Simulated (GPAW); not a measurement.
## Quasiparticle gap of BP (P6_3mc) in GPAW

How does a plane-wave GW calculation on BP (P6_3mc) run from the first input to the gap?

Method: LDA and many-body steps on it, plane waves, in GPAW 26.7.0.

### Step 1. Set-up

The structure is hexagonal, space group P6_3mc (No. 186). The conventional cell has a = 3.188 Å, b = 3.188 Å, c = 5.290 Å, α = 90.00°, β = 90.00°, γ = 120.00°. Nearest to B lie 4 P at 1.96 to 1.98 Å. Nearest to P lie 4 B at 1.96 to 1.98 Å. Farther neighbours are not listed.

Coordinates:

```cif
data_structure
_symmetry_space_group_name_H-M 'P 1'
_symmetry_Int_Tables_number 1
_cell_length_a 3.1883
_cell_length_b 3.1883
_cell_length_c 5.2901
_cell_angle_alpha 90.000
_cell_angle_beta 90.000
_cell_angle_gamma 120.000
_cell_volume 46.57
loop_
_atom_site_label
_atom_site_type_symbol
_atom_site_fract_x
_atom_site_fract_y
_atom_site_fract_z
_atom_site_occupancy
B1 B 0.66667 0.33333 0.50041 1
B2 B 0.33333 0.66667 0.00041 1
P3 P 0.66667 0.33333 0.87459 1
P4 P 0.33333 0.66667 0.37459 1
```

The cell and positions are those that the Materials Project relaxed with its own functionals (PBE, PBE+U or r2SCAN), kept fixed. This is not the form that BP usually takes at ambient conditions.

### Step 2. Ground state

This step: GPAW 26.7.0; DFT, LDA, plane waves, PAW.

The ground-state density comes first.

Input file run.py:

```python
import json
import numpy as np
from gpaw.mpi import world
from ase import Atoms
from gpaw import GPAW, PW, FermiDirac

atoms = Atoms(['B', 'B', 'P', 'P'],
    cell=[[3.1883156361, 0.0000000000, 0.0000000000],
      [-1.5941578181, 2.7611623362, 0.0000000000],
      [0.0000000000, 0.0000000000, 5.2900735300]],
    scaled_positions=[[0.6666666667, 0.3333333333, 0.5004073400],
      [0.3333333333, 0.6666666667, 0.0004073400],
      [0.6666666667, 0.3333333333, 0.8745926600],
      [0.3333333333, 0.6666666667, 0.3745926600]],
    pbc=(True, True, True))
calc = GPAW(mode=PW(600),
    xc='LDA',
    kpts={'size': (9, 9, 4), 'gamma': True},
    occupations=FermiDirac(0.001),
    nbands=-8,
    convergence={'density': 1e-6, 'bands': -3},
    maxiter=100,
    txt='gs.txt')
atoms.calc = calc
res = {'energy': atoms.get_potential_energy()}
kpts = calc.get_ibz_k_points()
res['kpts'] = kpts
res['eigenvalues'] = [calc.get_eigenvalues(kpt=k) for k in range(len(kpts))]
res['n_electrons'] = calc.get_number_of_electrons()
calc.write('gs.gpw')

if world.rank == 0:
    with open('result.json', 'w') as f:
        json.dump(res, f, default=lambda x: x.tolist())
```

Launch:

```console
$ mpirun -n 4 gpaw python run.py
```

Log:

```text
__  _  _
 | _ |_)|_||  |
 |__||  | ||/\| - 26.7.0

Input parameters:
  mode=PW(ecut=600.0),
  convergence={'density': 1e-06, 'bands': -3},
  kpts=MonkhorstPack(size=(9, 9, 4), gamma=True),
  maxiter=100,
  nbands=-8,
  occupations=Occupations(name='fermi-dirac', width=0.001, fixmagmom=False),
  xc=XC(name='LDA')
  [... matrices ...]
Diagonalizing LCAO Hamiltonian
Converting LCAO to pw mode

           P

        P  B

        B

Atoms  # Å, Bohr magnetons
|   | symbol |         x |        y |        z |    initial magnetic moments |
| 0 |      B |  1.594158 | 0.920387 | 2.647192 | ( 0.0000,  0.0000,  0.0000) |
| 1 |      B | -0.000000 | 1.840775 | 0.002155 | ( 0.0000,  0.0000,  0.0000) |
| 2 |      P |  1.594158 | 0.920387 | 4.626659 | ( 0.0000,  0.0000,  0.0000) |
| 3 |      P | -0.000000 | 1.840775 | 1.981623 | ( 0.0000,  0.0000,  0.0000) |

Unit cell  # Å
| periodic |         x |        y |        z |  lengths |     angles |
|      yes |  3.188316 | 0.000000 | 0.000000 | 3.188316 |  90.000000 |
|      yes | -1.594158 | 2.761162 | 0.000000 | 3.188316 |  90.000000 |
|      yes |  0.000000 | 0.000000 | 5.290074 | 5.290074 | 120.000000 |

Number of symmetries: 6
Symmetry operations  # r_c * U_cc + t_c -> r_c
|   | kind |            matrix            |
| 0 |  σ   |  1, 1, 0,  0,-1, 0,  0, 0, 1 |
| 1 |  E   |  1, 0, 0,  0, 1, 0,  0, 0, 1 |
| 2 |  C3  |  0, 1, 0, -1,-1, 0,  0, 0, 1 |
| 3 |  σ   |  0,-1, 0, -1, 0, 0,  0, 0, 1 |
| 4 |  σ   | -1, 0, 0,  1, 1, 0,  0, 0, 1 |
| 5 |  C3  | -1,-1, 0,  1, 0, 0,  0, 0, 1 |

BZ-sampling:
  Number of BZ points: 324
  Number of IBZ points: 43

  Monkhorst-Pack size: [9, 9, 4]
  Monkhorst-Pack shift: [0.0, 0.0, 0.125]

K-points  # in reciprocal-cell coordinates
|     |                                coordinates |     weight |
|   0 | (  0.00000000,   0.00000000,   0.00000000) | 0.00308642 |
|   1 | (  0.00000000,   0.00000000,   0.25000000) | 0.00617284 |
|   2 | (  0.00000000,   0.00000000,   0.50000000) | 0.00308642 |
|   3 | (  0.11111111,   0.00000000,  -0.25000000) | 0.01851852 |
|   4 | (  0.11111111,   0.00000000,   0.00000000) | 0.01851852 |
|   5 | (  0.11111111,   0.00000000,   0.25000000) | 0.01851852 |
|   6 | (  0.11111111,   0.00000000,   0.50000000) | 0.01851852 |
|   7 | (  0.22222222,  -0.11111111,   0.00000000) | 0.01851852 |
|   8 | (  0.22222222,  -0.11111111,   0.25000000) | 0.03703704 |
|   9 | (  0.22222222,  -0.11111111,   0.50000000) | 0.01851852 |
| ... |                                            |            |
|  42 | (  0.44444444,   0.44444444,   0.50000000) | 0.01851852 |

Plane wave coefficients: 1569
Cutoff: 600.0 eV

Spin-components: 1 (collinear spins)
Bands:           16
Projectors:      20
Spin-degeneracy: 2
Datatype:        complex128

  Storage: CPU
  Wave functions: 16_875_264 bytes (4_218_816 per core)
  Projectors: 24_258_192 bytes (6_064_548 per core)
  [... matrices ...]
Parallelization:
  kpt:    4
  domain: 1
  band:   1

Density:
  Valence electrons: 16.0
  Components: 1
  Grid points: [20 20 30]
  Charge: 0.0  # |e|

Potential:
  Grid points: [20 20 30]

species:
  B:
    name:    Boron
    Z:       5.0
    valence: 3
    core:    2
    charge:  0.0  # [|e|]
    compensation charges:
      type: gauss
      rc: 0.20  # [Å]
      lmax: 2
    cutoffs:
      filter: 1.14  # [Å]
      core: 1.42  # [Å]
    projectors
    | kind |    occ | energy [eV] | rcut [Å] |
    |   2s |  2.000 |      -9.383 |    0.635 |
    |   2p |  1.000 |      -3.714 |    0.635 |
    |    s |        |      17.828 |    0.635 |
    |    p |        |      23.498 |    0.635 |
    |    d |        |       0.000 |    0.635 |

    Using partial waves for B as LCAO basis

  P:
    name:    Phosphorus
    Z:       15.0
    valence: 5
    core:    10
    charge:  0.0  # [|e|]
    compensation charges:
      type: gauss
      rc: 0.30  # [Å]
      lmax: 2
    cutoffs:
      filter: 1.69  # [Å]
      core: 1.81  # [Å]
    projectors
    | kind |    occ | energy [eV] | rcut [Å] |
    |   3s |  2.000 |     -14.015 |    0.953 |
    |   3p |  3.000 |      -5.596 |    0.953 |
    |    s |        |      13.197 |    0.953 |
    |    p |        |      21.615 |    0.953 |
    |    d |        |       0.000 |    0.953 |

    Using partial waves for P as LCAO basis

Reference energy: -19870.440183  # eV

eigensolver:
  PPCG
  Converge bands: -3
  niter=2

density mixing:
  MSR1-Mixer
  Pratt-step length: 0.05
  Maximum mixing coefficient: 0.75
  Old densities: 10
  SVD Regularization: 0.005
  Good broyden scale: 1.0
  Trust region scale: 1.0
  Backstep threshold: 4.0
  History deletion threshold: 6.0
  Fourier metric: weight=20.0, sigma=0.015

occupation numbers:
  Fermi-Dirac:
    width: 0.0010  # eV

poisson solver:
  ecut: 4800.0  # eV

xc functional:
  name: None

Initialization done in: 1.171 s

convergence criteria:
- Maximum integral of absolute [dens]ity change: 1e-06 electrons / valence electron
- Maximum [total energy] change in last 3 cyles: 0.0005 eV / valence electron
- Maximum integral of absolute [eigenst]ate change: 4e-08 eV^2 / valence electron
maximum number of iterations: 100

SCF iterations
|iter     |     time |      energy | eigst |  dens |
|iter:   1|  |  -30.142434 | +1.04 |       |
|iter:   2|  |  -29.887194 | -0.57 | -0.69 |
|iter:   3|  |  -28.698069 | -0.70 | -0.73 |
|iter:   4|  |  -28.678485 | -2.14 | -1.44 |
|iter:   5|  |  -28.677928 | -3.05 | -1.95 |
|iter:   6|  |  -28.677934c| -4.19 | -2.55 |
|iter:   7|  |  -28.677935c| -5.29 | -3.69 |
|iter:   8|  |  -28.677935c| -6.11 | -4.22 |
|iter:   9|  |  -28.677935c| -6.84 | -5.31 |
|iter:  10|  |  -28.677935c| -7.68c| -6.12c|

Converged in 10 steps
SCF loop duration: 4.029 s (0.403 s/step)
Energy contributions relative to reference atoms: (reference = -19870.440183)
  [... matrices ...]
Energy contributions:
  Kinetic:          27.733288
  Coulomb:         -23.979757
  Zero:             -0.049402
  External:          0.000000
  Xc:              -32.382065
  Entropy:          -0.000000
  Spinorbit:         0.000000
  ----------------------------
  Free energy:     -28.677935
  Extrapolated:    -28.677935

dipole moment: (0.000002, 0.000004, -3.976527)  # |e|*Ang

Fermi level: 9.110
Eigenvalues  # (at kpt = [0.000, 0.000, 0.000])
| band index |      eig [eV] | occ [0-2] |
|          0 |        -7.397 |     2.000 |
|          1 |        -4.153 |     2.000 |
|          2 |        -1.008 |     2.000 |
|          3 |         6.238 |     2.000 |
|          4 |         6.238 |     2.000 |
|          5 |         7.909 |     2.000 |
|          6 |         8.347 |     2.000 |
|          7 |         8.347 |     2.000 |
|          8 |        11.067 |     0.000 |
|          9 |        11.067 |     0.000 |
|         10 |        11.514 |     0.000 |
|         11 |        11.559 |     0.000 |
|         12 |        14.078 |     0.000 |
|         13 |        14.078 |     0.000 |
|         14 |        16.138 |     0.000 |
|         15 |        17.593 |     0.000 |

Gap: 0.910 eV
Transition (v -> c):
  (s=0, k=0, n=7, [0.00, 0.00, 0.00]) -> (s=0, k=22, n=8, [0.33, 0.33, 0.00])
Direct/indirect transitions are different
Direct gap: 2.720 eV
Transition at: (s=0, k=0, n=7, [0.00, 0.00, 0.00])
# Writing to gs.gpw (mode='')
  [... matrices ...]
```

Elapsed: 7.1 s, on 4 MPI ranks of Arm Neoverse V1, shared host; peak memory 0.64 GiB; 28 s of CPU time.

Numbers from this step:

* total energy: -28.68 eV
* gap: 0.9095 eV
* k of the valence top: 0, 0, 0
* k of the conduction bottom: 0.3333, 0.3333, 0
* least direct gap: 2.720 eV

The gap is indirect, with the least direct gap 1.81 eV higher.

### Step 3. Bands along the symmetry lines

Levels along a band path, at the cheap level, show where the edges lie and whether the meshes to come will hold them.

Input file run.py:

```python
import json
import numpy as np
from gpaw.mpi import world
from gpaw import GPAW

path = [[0.000000, 0.000000, 0.000000],
    [0.062500, 0.000000, 0.000000],
    [0.125000, 0.000000, 0.000000],
    [0.187500, 0.000000, 0.000000],
    [0.250000, 0.000000, 0.000000],
    [0.312500, 0.000000, 0.000000],
    [0.375000, 0.000000, 0.000000],
    [0.437500, 0.000000, 0.000000],
    [0.500000, 0.000000, 0.000000],
    [0.479167, 0.041667, 0.000000],
    [0.458333, 0.083333, 0.000000],
    [0.437500, 0.125000, 0.000000],
    [0.416667, 0.166667, 0.000000],
    [0.395833, 0.208333, 0.000000],
    [0.375000, 0.250000, 0.000000],
    [0.354167, 0.291667, 0.000000],
    [0.333333, 0.333333, 0.000000],
    [0.291667, 0.291667, 0.000000],
    [0.250000, 0.250000, 0.000000],
    [0.208333, 0.208333, 0.000000],
    [0.166667, 0.166667, 0.000000],
    [0.125000, 0.125000, 0.000000],
    [0.083333, 0.083333, 0.000000],
    [0.041667, 0.041667, 0.000000],
    [0.000000, 0.000000, 0.000000],
    [0.000000, 0.000000, 0.062500],
    [0.000000, 0.000000, 0.125000],
    [0.000000, 0.000000, 0.187500],
    [0.000000, 0.000000, 0.250000],
    [0.000000, 0.000000, 0.312500],
    [0.000000, 0.000000, 0.375000],
    [0.000000, 0.000000, 0.437500],
    [0.000000, 0.000000, 0.500000],
    [0.062500, 0.000000, 0.500000],
    [0.125000, 0.000000, 0.500000],
    [0.187500, 0.000000, 0.500000],
    [0.250000, 0.000000, 0.500000],
    [0.312500, 0.000000, 0.500000],
    [0.375000, 0.000000, 0.500000],
    [0.437500, 0.000000, 0.500000],
    [0.500000, 0.000000, 0.500000],
    [0.479167, 0.041667, 0.500000],
    [0.458333, 0.083333, 0.500000],
    [0.437500, 0.125000, 0.500000],
    [0.416667, 0.166667, 0.500000],
    [0.395833, 0.208333, 0.500000],
    [0.375000, 0.250000, 0.500000],
    [0.354167, 0.291667, 0.500000],
    [0.333333, 0.333333, 0.500000],
    [0.291667, 0.291667, 0.500000],
    [0.250000, 0.250000, 0.500000],
    [0.208333, 0.208333, 0.500000],
    [0.166667, 0.166667, 0.500000],
    [0.125000, 0.125000, 0.500000],
    [0.083333, 0.083333, 0.500000],
    [0.041667, 0.041667, 0.500000],
    [0.000000, 0.000000, 0.500000],
    [0.500000, 0.000000, 0.500000],
    [0.500000, 0.000000, 0.437500],
    [0.500000, 0.000000, 0.375000],
    [0.500000, 0.000000, 0.312500],
    [0.500000, 0.000000, 0.250000],
    [0.500000, 0.000000, 0.187500],
    [0.500000, 0.000000, 0.125000],
    [0.500000, 0.000000, 0.062500],
    [0.500000, -0.000000, 0.000000],
    [0.333333, 0.333333, 0.500000],
    [0.333333, 0.333333, 0.437500],
    [0.333333, 0.333333, 0.375000],
    [0.333333, 0.333333, 0.312500],
    [0.333333, 0.333333, 0.250000],
    [0.333333, 0.333333, 0.187500],
    [0.333333, 0.333333, 0.125000],
    [0.333333, 0.333333, 0.062500],
    [0.333333, 0.333333, 0.000000]]
calc = GPAW('gs.gpw').fixed_density(kpts=path,
    symmetry='off',
    nbands=18,
    convergence={'bands': 14},
    txt='bands.txt')
res = {}
kpts = calc.get_ibz_k_points()
res['kpts'] = kpts
res['eigenvalues'] = [calc.get_eigenvalues(kpt=k) for k in range(len(kpts))]
res['n_electrons'] = calc.get_number_of_electrons()

if world.rank == 0:
    with open('result.json', 'w') as f:
        json.dump(res, f, default=lambda x: x.tolist())
```

Launch:

```console
$ mpirun -n 4 gpaw python run.py
```

Log:

```text
Diagonalizing LCAO Hamiltonian
Converting LCAO to pw mode
convergence criteria:
- Maximum integral of absolute [eigenst]ate change: 4e-08 eV^2 / valence electron
maximum number of iterations: 100

SCF iterations
|iter     |     time |      energy | eigst |  dens |
|iter:   1|  |             | +1.10 |       |
|iter:   2|  |             | -0.28 |       |
|iter:   3|  |             | -1.29 |       |
[...]
|iter:   8|  |             | -6.38 |       |
|iter:   9|  |             | -7.07 |       |
|iter:  10|  |             | -7.71c|       |
SCF steps: 10
  __  _  _
 | _ |_)|_||  |
 |__||  | ||/\| - 26.7.0

Input parameters:
  mode=PW(ecut=600.0),
  convergence={'bands': 14},
  gpts=array([20, 20, 30]),
  kpts=KPoints(kpts=array([[ 0.      ,  0.      ,  0.      ],
         [ 0.0625  ,  0.      ,  0.      ],
         [ 0.125   ,  0.      ,  0.      ],
         [ 0.1875  ,  0.      ,  0.      ],
[...]
[ 0.479167,  0.041667,  0.      ],
         [ 0.458333,  0.083333,  0.      ],
[...]
[ 0.416667,  0.166667,  0.      ],
[...]
[ 0.5     ,  0.      ,  0.0625  ],
         [ 0.5     , -0.      ,  0.      ],
[...]
[ 0.333333,  0.333333,  0.125   ],
         [ 0.333333,  0.333333,  0.0625  ],
         [ 0.333333,  0.333333,  0.      ]])),
  maxiter=100,
  nbands=18,
  occupations=Occupations(name='fermi-dirac', width=0.001, fixmagmom=False),
  parallel={},
  symmetry=Symmetry(point_group=False, time_reversal=False),
  xc=XC(name='LDA')
  [... matrices ...]
timing:  # [seconds]
  Total: 0.030  # ━━━━━━━━━━━━━━━━━━━━━━━━━━━━━━━━━━━━━━━━━━━━━━━━━━━━━━━━━━━
```

It took 9.8 s on 4 MPI ranks; peak memory 0.71 GiB; 39 s of CPU time.

Numbers from this step:

```yaml
gap: 0.9095 eV
k_of_the_valence_top: 0, 0, 0
k_of_the_conduction_bottom: 0.3333, 0.3333, 0
least_direct_gap: 2.720 eV
```

The gap is 0.910 eV, as in the run before at this level.

The electronic bands at the labelled points (eV, zero at the top of the highest filled band; v1 is the highest filled band, c1 the lowest empty one):

```
    point     v4     v3     v2     v1    c1    c2    c3    c4
        Γ  -2.11  -0.44   0.00   0.00  2.72  2.72  3.17  3.21
  halfway  -3.52  -3.48  -1.87  -1.25  1.87  3.97  4.35  5.23
        M  -6.41  -4.35  -4.26  -2.06  1.12  3.69  4.43  4.65
  halfway  -6.45  -5.60  -4.35  -3.51  1.89  3.55  5.98  6.71
        K  -7.30  -5.03  -5.03  -4.82  0.91  7.27  7.27  7.57
  halfway  -4.80  -3.82  -2.25  -2.10  3.05  3.73  4.52  5.25
        Γ  -2.11  -0.44   0.00   0.00  2.72  2.72  3.17  3.21
  halfway  -1.89  -1.89  -0.47  -0.47  3.17  3.17  3.35  3.73
        A  -1.28  -1.28  -1.28  -1.28  3.67  3.67  4.12  4.12
  halfway  -4.05  -4.05  -2.60  -2.60  2.58  2.58  5.23  5.23
        L  -3.44  -3.44  -3.32  -3.32  2.11  2.11  2.65  2.65
  halfway  -5.18  -5.18  -3.02  -3.02  2.81  2.81  4.34  4.34
        H  -6.51  -6.51  -2.85  -2.85  3.12  3.12  4.77  4.77
  halfway  -3.98  -3.98  -3.63  -3.63  3.77  3.77  4.96  4.96
        A  -1.28  -1.28  -1.28  -1.28  3.67  3.67  4.12  4.12
jump to L  -3.44  -3.44  -3.32  -3.32  2.11  2.11  2.65  2.65
  halfway  -5.13  -4.11  -3.36  -2.56  1.39  2.54  3.56  5.18
        M  -6.41  -4.35  -4.26  -2.06  1.12  3.69  4.43  4.65
jump to H  -6.51  -6.51  -2.85  -2.85  3.12  3.12  4.77  4.77
  halfway  -7.27  -5.45  -3.90  -3.90  2.11  4.71  4.71  7.21
        K  -7.30  -5.03  -5.03  -4.82  0.91  7.27  7.27  7.57
```

### Step 4. Empty states on the mesh, 3×3×2 mesh, 309 bands

The sums over transitions need many empty states on a uniform mesh; this step solves for them.

Input file run.py:

```python
import json
import numpy as np
from gpaw.mpi import world
from gpaw import GPAW

calc = GPAW('gs.gpw').fixed_density(kpts={'size': (3, 3, 2), 'gamma': True},
    parallel={'domain': 1, 'band': 1},
    txt='nscf.txt')
calc.diagonalize_full_hamiltonian(nbands=309)
calc.write('full.gpw', mode='all')
res = {}
kpts = calc.get_ibz_k_points()
res['kpts'] = kpts
res['eigenvalues'] = [calc.get_eigenvalues(kpt=k) for k in range(len(kpts))]
res['n_electrons'] = calc.get_number_of_electrons()

if world.rank == 0:
    with open('result.json', 'w') as f:
        json.dump(res, f, default=lambda x: x.tolist())
```

Launch:

```console
$ mpirun -n 4 gpaw python run.py
```

Log:

```text
Diagonalizing LCAO Hamiltonian
Converting LCAO to pw mode
convergence criteria:
- Maximum integral of absolute [eigenst]ate change: 4e-08 eV^2 / valence electron
maximum number of iterations: 100

SCF iterations
|iter     |     time |      energy | eigst |  dens |
|iter:   1|  |             | +1.05 |       |
|iter:   2|  |             | -0.60 |       |
|iter:   3|  |             | -1.18 |       |
[...]
|iter:   9|  |             | -6.17 |       |
|iter:  10|  |             | -6.87 |       |
|iter:  11|  |             | -7.64c|       |
SCF steps: 11
  __  _  _
 | _ |_)|_||  |
 |__||  | ||/\| - 26.7.0

Input parameters:
  mode=PW(ecut=600.0),
  convergence={'density': 1e-06, 'bands': -3},
  gpts=array([20, 20, 30]),
  kpts=MonkhorstPack(size=(3, 3, 2), gamma=True),
  maxiter=100,
  nbands=16,
  occupations=Occupations(name='fermi-dirac', width=0.001, fixmagmom=False),
  parallel={'domain': 1, 'band': 1},
  xc=XC(name='LDA')
Matrix size: 1533x1533
# Writing to full.gpw (mode='all')
  [... matrices ...]

timing:  # [seconds]
  Total: 8.780  # ━━━━━━━━━━━━━━━━━━━━━━━━━━━━━━━━━━━━━━━━━━━━━━━━━━━━━━━━━━━
```

It took 12 s on 4 MPI ranks; peak memory 1.3 GiB; 50 s of CPU time.

Numbers from this step:

- gap: 0.9095 eV
- k of the valence top: 0, 0, 0
- k of the conduction bottom: 0.3333, 0.3333, 0
- least direct gap: 2.720 eV
- k points computed: 6
- lowest point of the top converged band, above the valence top: 182.9529 eV

On this mesh the gap is 0.910 eV.

[end of part 1 of 2]

[Paths, hosts, dates, memory and timing lines, banners, echoed tables and standing remarks are left out of the program output.]

[Logs are printed without paths, hosts, clocks, repeated set-up lines and the standing remarks that a program may print on its own settings, such as how far it seeks lower states.]

[Runs of the session that timed out or met a known fault of the program may be left out.]

[Hosts, paths, dates, database ids (printed as entryN), source tags and the programs' standing remarks are cut or masked in the printed files.]
